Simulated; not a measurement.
# Sn2SeO (model structure) sheet: optical absorption, part 2 of 2

Wanted: the polarisability per area and the absorbance of a Sn2SeO (model structure) sheet. The cell was made here by substitution or stacking, whether or not such a phase is known.

DFT, PBE, plane-wave PAW, default files, scalar-relativistic, independent-particle optical response without local fields.

So far: Starting point; Relaxation.

### Step 3. Ground state and bands

First the ground state: is it a metal or has it a gap?

This step: DFT, PBE, plane-wave PAW, default files, scalar-relativistic, ground state.

Contents of input.yaml:

```yaml
crystal:
  lattice:
    - [4.916236559, 0.0, 0.0]
    - [0.0, 3.7435483206, 0.0]
    - [0.0, 0.0, 29.3499260054]
  atoms:
    - { symbol: Sn, position: [-0.0246718622, 0.0, 0.2787389874] }
    - { symbol: Sn, position: [0.6411725396, 0.5, 0.3721581607] }
    - { symbol: Se, position: [0.3752385009, 0.5, 0.2901724973] }
    - { symbol: O, position: [0.8394260716, 0.0, 0.3485025214] }
  periodic: [true, true, false]
kpoints:
  mp_grid: { grid: [6, 7, 1] }
  band_path:
    path:
      - [0.0, 0.0, 0.0]
      - [-0.5, 0.0, 0.0]
      - [-0.5, -0.5, 0.0]
      - [0.0, -0.5, 0.0]
      - [0.0, 0.0, 0.0]
      - [-0.5, -0.5, 0.0]
    npoints: 12
scf:
  occupations: { method: fermi_dirac, width: 0.05 }
  n_extra_bands: 8
hamiltonian:
  xc: pbe
  pseudopotentials: { kind: paw }
output:
  forces: true
  stress: true
  populations: true
  write_bands: true
```

Command:

```
> dft run input.yaml --threads 4 --pin off --max-ram 8192MiB --backend cpu --events-out ev --progress --plain --runs-dir out
```

Numbers of over 12 decimals in the logs are rounded to 6 here.

What it wrote:

```text
[...]
Crystal: 4 atoms, lattice volume = 540.161 Å³
Basis set: ecut = 420 eV, 10587 PW (Γ), exchange–correlation on 72×54×400 points (8 copies of the dense FFT grid, shifted against one another)
Bands: 33, of which v1, the nominal top of the filled ones, is band 25 counted from 1 (24 counted from 0)
Symmetry: 2 space group operations
[...]
k-points: 16 of 42 (time reversal used)
[...]
SCF iter   1: F=—  HF=-18085.196685 eV  |F-HF|=—  |Δ(HF+E_count)|=         —  Δρ=1.13e-3  dr2=2.40e-2  ethr=1.77e-3  ⟨swp⟩=11.4  Hψ=3282  notcnv=0  defer=12
[...]
SCF iter   9: F=-18085.194130 eV  HF=-18085.194130 eV  |F-HF|=2.04e-8  |Δ(HF+E_count)|=   8.04e-8  Δρ=1.05e-6  dr2=3.88e-9  ethr=2.00e-10  ⟨swp⟩=20.3  Hψ=3091  notcnv=0
SCF 1 converged in 9 iterations: F = -18085.194130 eV  dr2 = 3.88e-9
[...]
NSCF: frozen V_eff on 61 k-points
SCF converged after 9 iterations
Free energy (F): -18085.194130 eV
[...]
Internal energy: -18085.194130 eV  (E = F + TS)
E sigma→0 (E₀):  -18085.194130 eV
Entropy (-TS):   -0.000000 eV (-0.000 meV/atom)
Fermi energy:    -4.190603 eV
[...]
--- Forces (eV/Å), atoms counted from 1 ---
  atom   1  Sn     0.00263171    -0.00000000    -0.01069611
  atom   2  Sn    -0.00789244     0.00000000    -0.00016470
  atom   3  Se    -0.00615002     0.00000000     0.00671361
  atom   4  O      0.01141237     0.00000000     0.00414018
  max |Σ_I F_I| component: 7.02e-6 eV/Å
--- 2D stress c σ (N/m, compression-positive) ---
        0.018475      -0.000000       0.000000
       -0.000000       0.016909       0.000000
        0.000000       0.000000       0.000000
  P = ½ c Tr σ = 0.0177 N/m
--- Band table (eV; the first three rows and the last of 16) ---
  k-point 0: bands = [... 21 lower, -7.6301, -6.3894, -5.4507, -5.1294, -2.7876, -2.0382, -0.8206, -0.2840, ... 4 higher]
  k-point 1: bands = [... 21 lower, -7.4566, -6.3359, -5.9150, -5.1254, -2.5101, -1.7984, -0.9526, -0.5210, ... 4 higher]
  k-point 2: bands = [... 21 lower, -7.1854, -6.4851, -5.9679, -5.1948, -2.6995, -1.8260, -1.1185, -0.9692, ... 4 higher]
  k-point 15: bands = [... 21 lower, -7.7973, -7.1480, -6.0509, -5.3535, -1.8728, -1.7641, -1.3143, -0.3725, ... 4 higher]
  the weakly bound empty levels are not read free of the cell's end (no_gap_told)
--- Löwdin populations: 4 sites ---
  site symbol       q [e]
     0     Sn     13.4747
     1     Sn     13.2901
     2     Se     16.3084
     3      O      6.7791
  spilling = 0.002952 (of n_electrons = 50.000000)
```

Run time: 5.8 s. Hardware: 4 threads of AMD EPYC 9R45, shared host; peak memory 1.3 GiB.

This step gave:

| Property | Result |
| --- | --- |
| free energy | -18085.1941 eV |
| Fermi energy | -4.191 eV |
| gap by band count | 1.418 eV |
| electrons | 50 |
| symmetry operations | 2 |
| gap on the path | 1.272 eV |
| least direct gap on the path | 1.551 eV |

There is a gap, 1.27 eV on the path, so no carriers' term is needed. The cell is left with forces up to 0.01 eV/Å after its relaxation.

Electronic bands along the path, in eV, zero at the Fermi level; v1 is the highest filled band, c1 the lowest empty one:

| point | v4 | v3 | v2 | v1 | c1 | c2 | c3 | c4 |
| --- | --- | --- | --- | --- | --- | --- | --- | --- |
| Γ | -3.44 | -2.20 | -1.26 | -0.94 | 1.40 | 2.15 | 3.37 | 3.91 |
| halfway | -3.03 | -1.96 | -1.18 | -0.85 | 0.97 | 2.27 | 3.14 | 3.68 |
| X | -2.41 | -2.17 | -1.10 | -0.73 | 1.02 | 2.27 | 2.86 | 3.97 |
| halfway | -3.08 | -2.14 | -1.95 | -1.03 | 1.70 | 2.41 | 3.25 | 3.78 |
| S | -3.73 | -3.14 | -1.84 | -1.15 | 2.29 | 2.44 | 3.00 | 3.68 |
| halfway | -3.36 | -2.64 | -1.52 | -1.30 | 1.66 | 1.74 | 3.06 | 3.65 |
| Y | -3.11 | -2.15 | -1.50 | -1.00 | 0.55 | 1.67 | 2.42 | 3.28 |
| halfway | -3.05 | -2.27 | -1.83 | -0.98 | 1.69 | 2.43 | 2.95 | 3.48 |
| Γ | -3.44 | -2.20 | -1.26 | -0.94 | 1.40 | 2.15 | 3.37 | 3.91 |
| halfway | -2.91 | -2.46 | -1.70 | -0.90 | 1.87 | 2.17 | 3.00 | 3.17 |
| S | -3.73 | -3.14 | -1.84 | -1.15 | 2.29 | 2.44 | 3.00 | 3.68 |

### Step 4. Spectrum

With the density converged, the vertical transitions are summed over the zone.

This step: DFT, PBE, plane-wave PAW, default files, scalar-relativistic, independent-particle optical response without local fields.

input.yaml, the sections that differ from step 3:

```yaml
kpoints:
  mp_grid: { grid: [6, 7, 1] }
scf:
  occupations: { method: fixed }
output:
  optics:
    e_range: [0, 20]
    de: 0.05
    sigma: 0.1
    nscf_kmesh: { grid: [10, 12, 1] }
    bands: { spectra_wanted_up_to: 20 }
# crystal, hamiltonian: as in step 3
```

What it wrote:

```text
[...]
Crystal: 4 atoms, lattice volume = 540.161 Å³
Basis set: ecut = 420 eV, 10587 PW (Γ)
Bands: 30, of which v1, the nominal top of the filled ones, is band 25 counted from 1 (24 counted from 0)
Symmetry: 2 space group operations
[...]
k-points: 16 of 42 (time reversal used)
[...]
SCF iter   1: F=—  HF=-18085.196655 eV  |F-HF|=—  |Δ(HF+E_count)|=         —  Δρ=1.11e-3  dr2=2.25e-2  ethr=1.77e-3  ⟨swp⟩=7.0  Hψ=2117  notcnv=0  defer=47
[...]
SCF iter  13: F=-18085.194165 eV  HF=-18085.194165 eV  |F-HF|=3.27e-11  |Δ(HF+E_count)|=  1.09e-11  Δρ=1.53e-8  dr2=1.53e-12  ethr=1.00e-12  ⟨swp⟩=2.2  Hψ=1328  notcnv=0
SCF 1 converged in 13 iterations: F = -18085.194165 eV  dr2 = 1.53e-12
[...]
output.optics: what the bands over the 178 summed would add to eps1, eps2 and the energy-loss function is held between a lower and an upper bound (5 Lanczos steps). eps1, eps2 and their loss function (loss_summed_bands) are given on every row as the summed bands alone make them. Along an axis, on a row where the two bounds hold the loss function to about 1 % of the greater of itself and 0.5 % of |1/eps|, its cell (loss_completed) is given, with the completed eps1 and eps2 that it is formed of (a cell that is left empty reads nan in the table and null in the record). The two bounds hold it so along every axis on all 401 rows up to 20.000 eV. [rest of the remark cut]
SCF converged after 13 iterations
Free energy (F): -18085.194165 eV
[...]
Internal energy: -18085.194165 eV  (E = F + TS)
E sigma→0 (E₀):  -18085.194165 eV
Fermi energy:    -4.924257 eV
[...]
--- Band table (eV; the first three rows and the last of 16) ---
  k-point 0: bands = [... 21 lower, -7.6300, -6.3893, -5.4506, -5.1293, -2.7875, -2.0380 (-2.0380°), -0.8196 (-0.8202°), -0.2847, ... 1 higher]
  k-point 1: bands = [... 21 lower, -7.4565, -6.3358, -5.9149, -5.1253, -2.5099, -1.7981 (-1.7981°), -0.9525 (-0.9524°), -0.5201, ... 1 higher]
  k-point 2: bands = [... 21 lower, -7.1853, -6.4851, -5.9678, -5.1947, -2.6994, -1.8259, -1.1183 (-1.1182°), -0.9691, ... 1 higher]
  k-point 15: bands = [... 21 lower, -7.7972, -7.1479, -6.0508, -5.3534, -1.8727, -1.7640, -1.3142, -0.3724, ... 1 higher]
  ° read free of the cell's end (the report's vacuum.weakly_bound_levels)
```

It took 90 s on 4 threads; peak memory 3.3 GiB; 5.6 min of CPU time.

Numbers from this step:

- static polarisability along x: 4.372 Å
- onset (0.5 % absorbance, or the direct gap if higher): 1.587 eV
- strongest absorbance peak: 3.189 eV
- peak absorbance: 16.72 %
- least direct gap on the mesh: 1.551 eV
- bands summed: 178
- spectra valid up to: 27.94 eV
- program's estimate of the k-sum error in Im epsilon: 0.09 %
- electrons in the f-sum: 26.50

The absorbance of the free sheet has structure finer than the step of the table below, so its rows give means over 1 eV, whole bins alone (the curve runs from 0 to 20 eV). Peaks (eV: height): E ∥ x 2.6: 9.45, 3.2: 16.7, 3.9: 16.1, 4.7: 11.7, 5.1: 9.40, 7.3: 6.54; E ∥ y 3.4: 15.4, 5.2: 15.3, 5.8: 14.3, 7.8: 7.15.

The absorbance of the free sheet by photon energy; means over each step:

| photon energy (eV) | E ∥ x (%) | E ∥ y (%) |
| --- | --- | --- |
| 1 | 8.4e-4 | 0.0300 |
| 2 | 3.52 | 3.13 |
| 3 | 11.4 | 7.87 |
| 4 | 12.9 | 10.2 |
| 5 | 8.75 | 13.7 |
| 6 | 5.90 | 10.2 |
| 7 | 5.63 | 6.80 |
| 8 | 4.67 | 6.44 |
| 9 | 5.38 | 6.13 |
| 10 | 5.54 | 4.56 |
| 11 | 4.60 | 3.51 |
| 12 | 3.52 | 3.12 |
| 13 | 2.77 | 2.75 |
| 14 | 2.14 | 2.01 |
| 15 | 1.92 | 1.87 |
| 16 | 1.93 | 1.68 |
| 17 | 1.72 | 1.53 |
| 18 | 1.40 | 1.33 |
| 19 | 1.33 | 1.09 |

The Im polarisability per area has structure finer than the step of the table below, so its rows give means over 0.5 eV, whole bins alone (the curve runs from 0 to 20 eV). Peaks (eV: height): E ∥ x 2.65: 6.21, 3.20: 9.94, 3.85: 7.91, 4.70: 4.43; E ∥ y 3.40: 8.50, 5.15: 5.57, 5.75: 4.58.

The Im polarisability per area by photon energy; means over each step:

| photon energy (eV) | E ∥ x (Å) | E ∥ y (Å) |
| --- | --- | --- |
| 1.0 | 0 | 0 |
| 1.5 | 0.664 | 1.16 |
| 2.0 | 2.97 | 2.76 |
| 2.5 | 4.72 | 2.54 |
| 3.0 | 7.13 | 3.91 |
| 3.5 | 6.89 | 5.75 |
| 4.0 | 6.75 | 4.36 |
| 4.5 | 3.85 | 5.10 |
| 5.0 | 3.00 | 5.29 |
| 5.5 | 2.05 | 3.88 |
| 6.0 | 1.78 | 3.23 |
| 6.5 | 1.25 | 2.13 |
| 7.0 | 1.39 | 1.47 |
| 7.5 | 1.25 | 1.49 |
| 8.0 | 0.934 | 1.40 |
| 8.5 | 0.864 | 1.20 |
| 9.0 | 1.05 | 1.17 |
| 9.5 | 0.962 | 0.978 |
| 10.0 | 0.914 | 0.724 |
| 10.5 | 0.887 | 0.599 |
| 11.0 | 0.655 | 0.516 |
| 11.5 | 0.607 | 0.484 |
| 12.0 | 0.468 | 0.404 |
| 12.5 | 0.376 | 0.404 |
| 13.0 | 0.356 | 0.345 |
| 13.5 | 0.290 | 0.267 |
| 14.0 | 0.238 | 0.228 |
| 14.5 | 0.227 | 0.214 |
| 15.0 | 0.192 | 0.198 |
| 15.5 | 0.205 | 0.178 |
| 16.0 | 0.201 | 0.174 |
| 16.5 | 0.178 | 0.153 |
| 17.0 | 0.159 | 0.143 |
| 17.5 | 0.142 | 0.137 |
| 18.0 | 0.121 | 0.115 |
| 18.5 | 0.116 | 0.0991 |
| 19.0 | 0.113 | 0.0900 |
| 19.5 | 0.104 | 0.0885 |

The Re polarisability per area by photon energy:

| photon energy (eV) | E ∥ x (Å) | E ∥ y (Å) |
| --- | --- | --- |
| 0 | 4.37 | 4.02 |
| 1 | 4.94 | 4.55 |
| 2 | 5.95 | 4.59 |
| 3 | 6.97 | 5.14 |
| 4 | -1.84 | 1.91 |
| 5 | -1.27 | 0.0787 |
| 6 | -1.25 | -2.46 |
| 7 | -0.904 | -1.34 |
| 8 | -0.849 | -1.14 |
| 9 | -0.540 | -1.14 |
| 10 | -0.623 | -1.08 |
| 11 | -0.769 | -0.717 |
| 12 | -0.678 | -0.656 |
| 13 | -0.536 | -0.613 |
| 14 | -0.455 | -0.506 |
| 15 | -0.359 | -0.417 |
| 16 | -0.313 | -0.358 |
| 17 | -0.286 | -0.301 |
| 18 | -0.240 | -0.269 |
| 19 | -0.191 | -0.210 |
| 20 | -0.162 | -0.168 |

### Step 5. Static response with local fields

Perturbation theory gives the static response with local fields and the functional's kernel, and it needs no empty bands.

This step: DFT, PBE, plane-wave PAW, default files, scalar-relativistic, static field response by perturbation theory with local fields.

input.yaml, as its differences from that of step 4:

```diff
@@ -18,8 +18,2 @@
   pseudopotentials: { kind: paw }
-output:
-  optics:
-    e_range: [0, 20]
-    de: 0.05
-    sigma: 0.1
-    nscf_kmesh: { grid: [10, 12, 1] }
-    bands: { spectra_wanted_up_to: 20 }
+dielectric: {}
```

What it wrote:

```text
[...]
Crystal: 4 atoms, lattice volume = 540.161 Å³
Basis set: ecut = 420 eV, 10587 PW (Γ), exchange–correlation on 72×54×400 points (8 copies of the dense FFT grid, shifted against one another)
Bands: 30, of which v1, the nominal top of the filled ones, is band 25 counted from 1 (24 counted from 0)
Symmetry: 2 space group operations
k-points: 22 of 42 (irreducible under 1 space group operation, time reversal used)
[...]
SCF iter   1: F=—  HF=-18085.196705 eV  |F-HF|=—  |Δ(HF+E_count)|=         —  Δρ=1.11e-3  dr2=2.27e-2  ethr=1.77e-3  ⟨swp⟩=6.9  Hψ=2917  notcnv=0  defer=65
[...]
SCF iter  11: F=-18085.194130 eV  HF=-18085.194130 eV  |F-HF|=1.82e-10  |Δ(HF+E_count)|=   3.65e-9  Δρ=8.26e-8  dr2=5.28e-11  ethr=1.00e-12  ⟨swp⟩=19.2  Hψ=3097  notcnv=0
SCF 1 converged in 11 iterations: F = -18085.194130 eV  dr2 = 5.28e-11
[...]
DFPT response loops at Γ: preconditioner auto → none (the input reference at scf.mixing.eps_inf says where Resta's filter doesn't serve); β = 0.50; Broyden in place of MSR1
── the response to a field inside a basis, on 8×10×1 k-points: an SCF that follows is theirs, and a resumed run solves both again ──
Bands: 26, of which v1, the nominal top of the filled ones, is band 25 counted from 1 (24 counted from 0)
k-points: 20 of 80 (time reversal used)
[...]
Eigensolver: Dense (20 Hₖ)
SCF iter   1: F=—  HF=-18085.182747 eV  |F-HF|=—  |Δ(HF+E_count)|=         —  Δρ=8.64e-5  dr2=1.27e-5  ethr=1.00e-1
[...]
SCF iter   5: F=-18085.182756 eV  HF=-18085.182756 eV  |F-HF|=1.03e-8  |Δ(HF+E_count)|=   1.50e-8  Δρ=2.73e-6  dr2=3.29e-8  ethr=1.40e-9
SCF 1 converged in 5 iterations: F = -18085.182756 eV  dr2 = 3.29e-8
[...]
SCF converged after 11 iterations
Free energy (F): -18085.194130 eV
[...]
Internal energy: -18085.194130 eV  (E = F + TS)
E sigma→0 (E₀):  -18085.194130 eV
Fermi energy:    -4.924285 eV
[...]
--- Band table (eV; the first three rows and the last of 22) ---
  k-point 0: bands = [... 21 lower, -7.6300, -6.3894, -5.4507, -5.1294, -2.7876, -2.0382 (-2.0382°), -0.8204 (-0.8210°), -0.2841, ... 1 higher]
  k-point 1: bands = [... 21 lower, -7.4565, -6.3358, -5.9149, -5.1253, -2.5100, -1.7983 (-1.7983°), -0.9525 (-0.9525°), -0.5208, ... 1 higher]
  k-point 2: bands = [... 21 lower, -7.1854, -6.4851, -5.9678, -5.1947, -2.6994, -1.8260, -1.1184 (-1.1184°), -0.9692, ... 1 higher]
  k-point 21: bands = [... 21 lower, -7.7973, -7.1480, -6.0508, -5.3534, -1.8727, -1.7641, -1.3143, -0.3725, ... 1 higher]
  ° read free of the cell's end (the report's vacuum.weakly_bound_levels)
--- Dielectric response (ions clamped): 3 representative field directions + reference, inside a basis on a mesh of 80 k-points (Σ response iterations 21) ---
  ε∞ (high-frequency dielectric tensor):
        2.604765    -0.000000     0.031623
       -0.000000     2.592326    -0.000000
        0.031623    -0.000000     1.176285
  α∞ (the layer's polarisability for a field applied outside it; Å, Gaussian; ε∞ is over the cell's 29.350 Å):
        3.748078    -0.000000     0.073859
       -0.000000     3.719026    -0.000000
        0.073859    -0.000000     0.411729
  Born effective charges Z* (e; rows j = field, columns β = displacement):
    site 0:
         3.77115   -0.00000   -0.95260
        -0.00000    2.64435   -0.00000
         0.04245   -0.00000    0.26327
    site 1:
         1.64380    0.00000    0.55494
         0.00000    3.14297   -0.00000
         0.02585   -0.00000    0.36643
    site 2:
        -3.34647    0.00000   -1.31462
         0.00000   -2.21968    0.00000
        -0.17062    0.00000   -0.26912
    site 3:
        -2.06847   -0.00000    1.71227
        -0.00000   -3.56763    0.00000
         0.10232    0.00000   -0.36058
  Z* charge neutrality: 7.163e-3 e pre-enforcement
  solved inside a basis spanned on kpoints, on 8×10×1 k-points, its susceptibility summed on 10×12×1: ε∞ is read to err by 1.0e-2, Z* by 2.7e-2 e (field_mesh: kpoints solves on kpoints); Z* is corrected for what the basis lacks
```

The job ended after 34 s (4 threads; peak memory 2.4 GiB).

This step gave:

```
static polarisability along x : 3.748 Å
```

Polarisability per area with local fields (Å):

```
3.75 0.00 0.07
0.00 3.72 0.00
0.07 0.00 0.41
```

Diagonal elements. Born, by row:

| atom | Z*xx (e) | Z*yy (e) | Z*zz (e) |
| --- | --- | --- | --- |
| Sn1 | 3.771 | 2.644 | 0.263 |
| Sn2 | 1.644 | 3.143 | 0.366 |
| Se3 | -3.346 | -2.22 | -0.269 |
| O4 | -2.068 | -3.568 | -0.361 |

The principal values of the polarisability per area with local fields are 0.41, 3.72 and 3.75 Å.

### Step 6. Outcome

```json
{
  "gap on the path": "1.27 eV",
  "least direct gap on the path": "1.55 eV",
  "static polarisability along x": "4.37 Å",
  "onset (0.5 % absorbance, or the direct gap if higher)": "1.59 eV",
  "strongest absorbance peak": "3.19 eV",
  "peak absorbance": "16.7 %",
  "static polarisability along x (static response with local fields)": "3.75 Å"
}
```

What this shows: At this level (PBE, independent particles) the Sn2SeO sheet has a static in-plane polarisability of 4.37 Å (3.75 Å with local fields) and absorbs 4.5 % of green light at normal incidence (E ∥ x). The gap is indirect (1.27 eV), so absorption without phonons can begin only at the direct gap of 1.55 eV. In the base run the highest peak of the absorbance is 16.7 % of normally incident light, at 3.19 eV (E ∥ x, up to 20 eV). With local fields and the functional's kernel the static response is 3.75 against 4.37 for independent particles (-14 %). In the base spectrum excitons and phonon-assisted transitions are missing, and so are local fields; PBE gaps are as a rule too small, which pulls the onset down and the polarisability up. In the base run ε includes the program's bounded estimate of what the bands above those summed add. Spin-orbit coupling is left out although heavy atoms are present. In the base run the cell is 29.3 Å high, and the in-plane polarisability is (ε − 1) times that height over 4π; a run in another cell uses its own height.

[Logs are printed without paths, hosts, clocks, repeated set-up lines and the standing remarks that a program may print on its own settings, such as how far it seeks lower states.]

[Hosts, paths, dates, database ids (printed as entryN), source tags and the programs' standing remarks are cut or masked in the printed files.]
